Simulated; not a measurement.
## Optical response of NaI

What colour and refractive index does NaI have at this level of theory?

Calculated with an electronic-structure code; DFT, PBE, plane-wave PAW, default files, scalar-relativistic, independent-particle optical response without local fields.

Most raw output is cut from this account.

### Step 1. Starting point

The structure is cubic, space group Fm-3m (No. 225). Conventional cell: a = 6.473 Å, b = 6.473 Å, c = 6.473 Å, α = 90.00°, β = 90.00°, γ = 90.00°. Nearest to I lie 6 Na at 3.24 Å. Nearest to Na lie 6 I at 3.24 Å. Farther neighbours and most contacts between anions are not listed.

### Step 2. Ground state and bands

The self-consistent density comes first; it also tells whether there is a gap, which decides the occupations and the need for a Drude term.

This step: DFT, PBE, plane-wave PAW, default files, scalar-relativistic, ground state.

input.yaml

```yaml
crystal:
  lattice:
    - [0.0, 3.2364, 3.2364]
    - [3.2364, 0.0, 3.2364]
    - [3.2364, 3.2364, 0.0]
  atoms:
    - { symbol: I, position: [0.5, 0.5, 0.5] }
    - { symbol: Na, position: [0.0, 0.0, 0.0] }
kpoints:
  mp_grid: { grid: [6, 6, 6] }
  band_path:
    path:
      - [[0.0, 0.0, 0.0], [0.5, 0.0, 0.5], [0.5, 0.25, 0.75], [0.375, 0.375, 0.75], [0.0, 0.0, 0.0], [0.5, 0.5, 0.5], [0.625, 0.25, 0.625], [0.5, 0.25, 0.75], [0.5, 0.5, 0.5], [0.375, 0.375, 0.75]]
      - [[0.625, 0.25, 0.625], [0.5, 0.0, 0.5]]
    npoints: 6
scf:
  occupations: { method: fermi_dirac, width: 0.05 }
  n_extra_bands: 6
hamiltonian:
  xc: pbe
  pseudopotentials: { kind: paw }
output:
  forces: true
  stress: true
  populations: true
  write_bands: true
  write_density: true
  write_potential: true
  elf: true
  volumetric_format: npy
```

The run is started by

```console
$ dft run input.yaml --threads 4 --pin off --max-ram 8192MiB --backend cpu --events-out ev --progress --plain --runs-dir out
```

The job ended after 1.3 s (4 threads of Arm Neoverse V2, shared host; peak memory 0.33 GiB; 3.3 s of CPU time).

Read-outs, printed or worked out from the files:

```
free energy                  : -9001.8826 eV
Fermi energy                 : 4.908 eV
gap by band count            : 3.644 eV
electrons                    : 26
symmetry operations          : 48
pressure                     : 0.4196 GPa
gap on the k-mesh            : 3.644 eV
volume                       : 67.80 Å³
gap on the path              : 3.644 eV
least direct gap on the path : 3.644 eV
```

There is a gap, 3.64 eV on the path, so no carriers' term is needed. The cell is left with a pressure of 0.4 GPa, as it stands unrelaxed at this level.

Electronic bands along the path, in eV, zero at the Fermi level; v1 is the highest filled band, c1 the lowest empty one:

| point | v3 | v2 | v1 | c1 | c2 | c3 | c4 |
| --- | --- | --- | --- | --- | --- | --- | --- |
| Γ | -1.88 | -1.88 | -1.88 | 1.77 | 6.09 | 6.09 | 6.09 |
| halfway | -3.09 | -2.28 | -2.28 | 3.41 | 4.49 | 5.72 | 7.37 |
| X | -3.77 | -2.62 | -2.62 | 2.63 | 3.69 | 8.00 | 9.42 |
| halfway | -3.64 | -2.84 | -2.71 | 3.15 | 4.25 | 7.21 | 7.42 |
| W | -3.28 | -3.28 | -2.81 | 3.96 | 5.62 | 5.62 | 6.05 |
| halfway | -3.45 | -3.20 | -2.63 | 3.65 | 4.96 | 6.42 | 6.60 |
| K | -3.51 | -3.21 | -2.47 | 3.35 | 4.82 | 6.83 | 7.37 |
| halfway | -3.29 | -2.46 | -2.03 | 3.77 | 5.27 | 5.51 | 6.31 |
| Γ | -1.88 | -1.88 | -1.88 | 1.77 | 6.09 | 6.09 | 6.09 |
| halfway | -3.16 | -2.02 | -2.02 | 3.06 | 5.64 | 6.12 | 6.12 |
| L | -4.05 | -2.16 | -2.16 | 3.23 | 5.59 | 5.59 | 6.86 |
| halfway | -3.84 | -2.69 | -2.28 | 3.90 | 4.78 | 6.20 | 6.60 |
| U | -3.51 | -3.21 | -2.47 | 3.35 | 4.82 | 6.83 | 7.37 |
| halfway | -3.45 | -3.20 | -2.63 | 3.65 | 4.96 | 6.42 | 6.60 |
| W | -3.28 | -3.28 | -2.81 | 3.96 | 5.62 | 5.62 | 6.05 |
| halfway | -3.78 | -2.79 | -2.36 | 4.27 | 4.43 | 6.42 | 6.42 |
| L | -4.05 | -2.16 | -2.16 | 3.23 | 5.59 | 5.59 | 6.86 |
| halfway | -3.84 | -2.69 | -2.28 | 3.90 | 4.78 | 6.20 | 6.60 |
| K | -3.51 | -3.21 | -2.47 | 3.35 | 4.82 | 6.83 | 7.37 |
| jump to U | -3.51 | -3.21 | -2.47 | 3.35 | 4.82 | 6.83 | 7.37 |
| halfway | -3.71 | -2.82 | -2.58 | 2.87 | 4.00 | 7.61 | 8.36 |
| X | -3.77 | -2.62 | -2.62 | 2.63 | 3.69 | 8.00 | 9.42 |

Valence density in the ac plane of the conventional cell at fractional y = 0.000, with atoms of I and Na within 0.2 Å of it. It is the smooth field of the valence electrons, not physical close to the nuclei.

Ten steps, logarithmic in the rise over the least value, from '_' (0 e/Å³) to '@' (17 e/Å³), each cell a mean:
```
@@##::____..--**@@@@##==::..____==%%
++--______..::==****++--..______..==
..__________..::------::..__________
______________..........____________
....______________________________..
::::..________________________....::
==--::..________::::..______..::--==
%%**--::..____--####++..____..--++##
@@%%==::..__..++@@@@##::____..--**@@
@@##==::..____==%%@@##::____..--**@@
**++--..______..==++--______..::==**
----::..__________..__________..::--
......__________________________....
________________......______________
____________....::::::..____________
::..______..::--====--::..________::
##++..____..--++##%%**--::..____--##
@@##::____..--**@@@@%%==::..__..++@@
```

ELF in the ac plane of the conventional cell at fractional y = 0.000, with atoms of I and Na within 0.2 Å of it. It is the smooth field of the valence electrons, not physical close to the nuclei.

Ten even steps from '_' (0.02) to '@' (0.77), each cell a mean:
```
++##--__**@@%%**----==%%@@%%::..****
**==____++@@@@%%****##%%@@##..__--**
..______::##@@@@%%%%@@@@%%==______..
::::..____--##@@@@@@@@%%++..____..::
%%%%**--____::++****++==..__..==##%%
@@@@@@##--________________..++%%@@@@
##%%@@@@**..____----::____==%%@@%%%%
==**%%@@%%::__==##****::__++@@@@##==
====##@@%%::..**++==**--__**@@%%**--
--==%%@@%%::..****++##--__**@@%%**--
**##%%@@##..__--****==____++@@@@%%**
%%@@@@%%==______....______::##@@@@%%
@@@@%%++..____..::::::..____--##@@@@
**++==..__..==##%%%%%%**--____::++**
________..++%%@@@@@@@@@@##--________
--::____==%%@@%%%%##%%@@@@**..____--
****::__++@@@@##====**%%@@%%::__==##
==**--__**@@%%**--====##@@%%::..**++
```

### Step 3. Spectrum

With the density converged, the vertical transitions are summed over the zone.

This step: DFT, PBE, plane-wave PAW, default files, scalar-relativistic, independent-particle optical response without local fields.

input.yaml, the sections that differ from step 2:

```yaml
kpoints:
  mp_grid: { grid: [6, 6, 6] }
scf:
  occupations: { method: fixed }
output:
  optics:
    e_range: [0, 20]
    de: 0.05
    sigma: 0.1
    nscf_kmesh: { grid: [8, 8, 8] }
    bands: { spectra_wanted_up_to: 20 }
# crystal, hamiltonian: as in step 2
```

The job ended after 6.1 s (4 threads; peak memory 0.68 GiB).

Read-outs, printed or worked out from the files:

* electronic dielectric constant ε∞, mean over x, y and z (by symmetry where fewer were run): 3.774
* absorption onset, first axis (α over 10⁴ cm⁻¹, or the direct gap if that lies higher): 3.649 eV
* main peak of Im epsilon, first axis: 6.025 eV
* centre of weight of the strongest loss peak in the window: 15.03 eV
* photocurrent from vertical transitions in a film 500 nm thick on a perfect mirror (two passes), AM1.5G, no front reflection, all carriers collected: 0.2111 mA/cm²
* least direct gap on the mesh: 3.644 eV
* bands summed: 43
* spectra valid up to: 29.10 eV
* program's estimate of the k-sum error in Im epsilon: 0.11 %
* electrons in the f-sum: 15.74

The Im ε, any direction has structure finer than the step of the table below, so its rows give means over 0.5 eV, whole bins alone (the curve runs from 0 to 20 eV). Peaks (eV: height): 6.05: 8.56, 7.40: 7.47.

The Im ε, any direction by photon energy; means over each step:

photon energy (eV), Im ε, any direction and a bar:
```
      3.0       0.00 
      3.5       0.06 
      4.0       0.60 ##
      4.5       0.97 ####
      5.0       1.54 ######
      5.5       5.53 #####################
      6.0       8.08 ##############################
      6.5       6.06 #######################
      7.0       5.73 #####################
      7.5       6.72 #########################
      8.0       5.47 ####################
      8.5       4.66 #################
      9.0       3.20 ############
      9.5       2.22 ########
     10.0       1.74 ######
     10.5       1.16 ####
     11.0       0.84 ###
     11.5       0.77 ###
     12.0       0.67 ##
     12.5       0.63 ##
     13.0       0.57 ##
     13.5       0.59 ##
     14.0       0.54 ##
     14.5       0.57 ##
     15.0       0.66 ##
     15.5       0.53 ##
     16.0       0.41 ##
     16.5       0.36 #
     17.0       0.33 #
     17.5       0.29 #
     18.0       0.23 #
     18.5       0.18 #
     19.0       0.15 #
     19.5       0.14 #
```

Table of Re ε, any direction by photon energy:

photon energy (eV), Re ε, any direction and a bar from the least value:
```
      0.0       3.77 ################
      0.5       3.79 ################
      1.0       3.84 #################
      1.5       3.92 #################
      2.0       4.05 #################
      2.5       4.24 ##################
      3.0       4.53 ###################
      3.5       5.06 ####################
      4.0       5.62 ######################
      4.5       6.09 #######################
      5.0       7.30 ###########################
      5.5       8.45 ##############################
      6.0       4.46 ##################
      6.5       1.83 ###########
      7.0       3.11 ##############
      7.5       0.03 #####
      8.0      -0.19 #####
      8.5      -1.84 
      9.0      -1.81 
      9.5      -1.61 #
     10.0      -1.44 #
     10.5      -1.20 ##
     11.0      -0.74 ###
     11.5      -0.39 ####
     12.0      -0.23 #####
     12.5      -0.11 #####
     13.0       0.07 ######
     13.5       0.14 ######
     14.0       0.15 ######
     14.5       0.36 ######
     15.0       0.11 ######
     15.5       0.16 ######
     16.0       0.20 ######
     16.5       0.28 ######
     17.0       0.31 ######
     17.5       0.33 ######
     18.0       0.35 ######
     18.5       0.42 #######
     19.0       0.49 #######
     19.5       0.53 #######
     20.0       0.57 #######
```

Loss function −Im 1/ε at q → 0, any direction against energy loss; read off at these points:

| energy loss (eV) | loss function −Im 1/ε at q → 0, any direction |
| --- | --- |
| 3.50 | 1.2e-4 |
| 4.00 | 0.0192 |
| 4.50 | 0.0253 |
| 5.00 | 0.0261 |
| 5.50 | 0.0557 |
| 6.00 | 0.0919 |
| 6.50 | 0.148 |
| 7.00 | 0.135 |
| 7.50 | 0.139 |
| 8.00 | 0.188 |
| 8.50 | 0.187 |
| 9.00 | 0.241 |
| 9.50 | 0.299 |
| 10.00 | 0.343 |
| 10.50 | 0.414 |
| 11.00 | 0.670 |
| 11.50 | 0.971 |
| 12.00 | 1.35 |
| 12.50 | 1.53 |
| 12.90 | 1.83 |
| 13.00 | 1.79 |
| 13.50 | 1.65 |
| 14.00 | 1.76 |
| 14.50 | 1.30 |
| 15.00 | 1.54 |
| 15.50 | 1.68 |
| 16.00 | 1.99 |
| 16.50 | 1.74 |
| 17.00 | 1.62 |
| 17.50 | 1.53 |
| 18.00 | 1.32 |
| 18.50 | 0.848 |
| 19.00 | 0.557 |
| 19.50 | 0.474 |
| 20.00 | 0.418 |

Values under 1 per cm are given as 1. Table of absorption coefficient, any direction by photon energy:

| photon energy (eV) | absorption coefficient, any direction (1/cm) |
| --- | --- |
| 0.00 | 1 |
| 1.00 | 1 |
| 2.00 | 1 |
| 3.00 | 1 |
| 4.00 | 52236 |
| 5.00 | 1.4e5 |
| 6.00 | 9.8e5 |
| 7.00 | 9.3e5 |
| 8.00 | 1.3e6 |
| 9.00 | 1.5e6 |
| 10.00 | 1.4e6 |
| 11.00 | 1.1e6 |
| 12.00 | 8.3e5 |
| 13.00 | 6.5e5 |
| 14.00 | 6.3e5 |
| 15.00 | 7.8e5 |
| 16.00 | 5.8e5 |
| 17.00 | 4.7e5 |
| 18.00 | 3.4e5 |
| 19.00 | 2.0e5 |
| 20.00 | 1.9e5 |

The reflectivity at normal incidence, any direction by photon energy; read off at these points:

| photon energy (eV) | reflectivity at normal incidence, any direction (%) |
| --- | --- |
| 0.00 | 10.3 |
| 0.50 | 10.3 |
| 1.00 | 10.5 |
| 1.50 | 10.8 |
| 2.00 | 11.3 |
| 2.50 | 12.0 |
| 3.00 | 13.0 |
| 3.50 | 14.8 |
| 4.00 | 16.7 |
| 4.50 | 18.3 |
| 5.00 | 21.7 |
| 5.50 | 29.8 |
| 6.00 | 33.4 |
| 6.10 | 33.8 |
| 6.50 | 29.5 |
| 7.00 | 26.3 |
| 7.50 | 36.7 |
| 8.00 | 32.7 |
| 8.50 | 40.9 |
| 9.00 | 41.7 |
| 9.35 | 46.1 |
| 9.50 | 43.3 |
| 10.00 | 43.9 |
| 10.50 | 47.6 |
| 11.00 | 41.1 |
| 11.50 | 30.0 |
| 12.00 | 27.5 |
| 12.50 | 22.6 |
| 13.00 | 16.4 |
| 13.50 | 13.7 |
| 14.00 | 13.5 |
| 14.50 | 7.24 |
| 15.00 | 14.5 |
| 15.50 | 12.9 |
| 16.00 | 12.0 |
| 16.50 | 9.08 |
| 17.00 | 8.16 |
| 17.50 | 7.56 |
| 18.00 | 6.80 |
| 18.50 | 4.73 |
| 19.00 | 3.30 |
| 19.50 | 2.67 |
| 20.00 | 2.12 |

At chosen wavelengths:

| wavelength (nm) | n | k | R (%) | 1/α |
| --- | --- | --- | --- | --- |
| 1064 | 1.96 | 0.000 | 10.6 | over 1 mm |
| 633 | 2.01 | 0.000 | 11.2 | over 1 mm |
| 405 | 2.14 | 0.000 | 13.2 | over 1 mm |
| 365 | 2.21 | 0.000 | 14.3 | over 1 mm |
| 308 | 2.38 | 0.133 | 16.8 | 184 nm |
| 248 | 2.71 | 0.266 | 21.7 | 74 nm |
| 193 | 2.10 | 1.527 | 29.7 | 10 nm |

Rows near the edge hang on the gap, which this functional as a rule makes too small, and phonon-assisted absorption is left out.

Through 1 µm of it, D65 light comes out colourless (x = 0.315, y = 0.331; 79 % transmitted).

The f-sum over the summed bands holds 15.7 of the cell's 26 electrons outside the frozen cores, 20 of which lie in bands more than 12 eV below the Fermi level, whose transitions come at higher energies. Up to 20 eV the strength has a mean oscillator energy of 7.8 eV, well above the main peak, so higher transitions carry much of it.

### Step 4. Static response with local fields

Perturbation theory gives the static response with local fields and the functional's kernel, and it needs no empty bands.

This step: DFT, PBE, plane-wave PAW, default files, scalar-relativistic, static field response by perturbation theory with local fields.

input.yaml, the sections that differ from step 3:

```yaml
dielectric: {}
# crystal, kpoints, scf, hamiltonian: as in step 3
# output: removed
```

Elapsed: 7.9 s, on 4 threads; peak memory 0.46 GiB.

Read-outs, printed or worked out from the files:

| Quantity | Value |
| --- | --- |
| electronic dielectric constant ε∞, mean over x, y and z (by symmetry where fewer were run) | 3.374 |

ε∞ with local fields:

```
3.37 0.00 0.00
0.00 3.37 0.00
0.00 0.00 3.37
```

Diagonal elements. Born, by row:

| atom | Z*xx (e) | Z*yy (e) | Z*zz (e) |
| --- | --- | --- | --- |
| I1 | -1.2 | -1.2 | -1.2 |
| Na2 | 1.2 | 1.2 | 1.2 |

Mean Born charges are I -1.20 and Na +1.20, against formal valences of -1 and +1. The largest lies a little above its ionic value.

### Step 5. Outcome

```json
{
  "gap on the path": "3.64 eV",
  "least direct gap on the path": "3.64 eV",
  "electronic dielectric constant ε∞, mean over x, y and z (by symmetry where fewer were run) (independent particles)": "3.77",
  "absorption onset, first axis (α over 10⁴ cm⁻¹, or the direct gap if that lies higher)": "3.65 eV",
  "main peak of Im epsilon, first axis": "6.03 eV",
  "centre of weight of the strongest loss peak in the window, first axis": "15.0 eV",
  "photocurrent from vertical transitions in a film 500 nm thick on a perfect mirror (two passes), AM1.5G, no front reflection, all carriers collected": "0.211 mA/cm²",
  "electronic dielectric constant ε∞, mean over x, y and z (by symmetry where fewer were run) (static response with local fields)": "3.37"
}
```

In words: At this level (PBE, independent particles) NaI has ε∞ = 3.77 (3.37 with local fields) and n = 1.95 at 1550 nm; absorption sets in near 3.6 eV, and Im ε peaks at 6.0 eV. The gap on the path is direct, 3.64 eV. Absorption passes 10⁴ cm⁻¹ from the direct gap on, 3.64 eV, in the ultraviolet, so the visible is passed. The strongest loss structure up to 20 eV has its centre of weight at 15.0 eV; a free-electron gas of the 15.7 electrons in the f-sum would put its plasmon at 17.9 eV. Distinct maxima of Im ε, read by a parabola through the highest points, lie at 6.03 eV (8.6), 7.42 eV (7.5) and 8.20 eV (5.8). The f-sum over the summed bands holds 15.7 of the cell's 26 electrons outside the frozen cores, 20 of which lie in bands more than 12 eV below the Fermi level, whose transitions come at higher energies. Up to 20 eV the strength has a mean oscillator energy of 7.8 eV, well above the main peak, so higher transitions carry much of it. Through 1 µm of it, D65 light comes out colourless (x = 0.315, y = 0.331; 79 % transmitted). With local fields and the functional's kernel the static response is 3.37 against 3.77 for independent particles (-11 %). In the base spectrum excitons and phonon-assisted transitions are missing, and so are local fields; PBE gaps are as a rule too small, which pulls the onset down and ε∞ up. In the base run ε includes the program's bounded estimate of what the bands above those summed add. Spin-orbit coupling is left out although heavy atoms are present.

[Logs are printed without paths, hosts, clocks, repeated set-up lines and the standing remarks that a program may print on its own settings, such as how far it seeks lower states.]

[Hosts, paths, dates, database ids (printed as entryN), source tags and the programs' standing remarks are cut or masked in the printed files.]
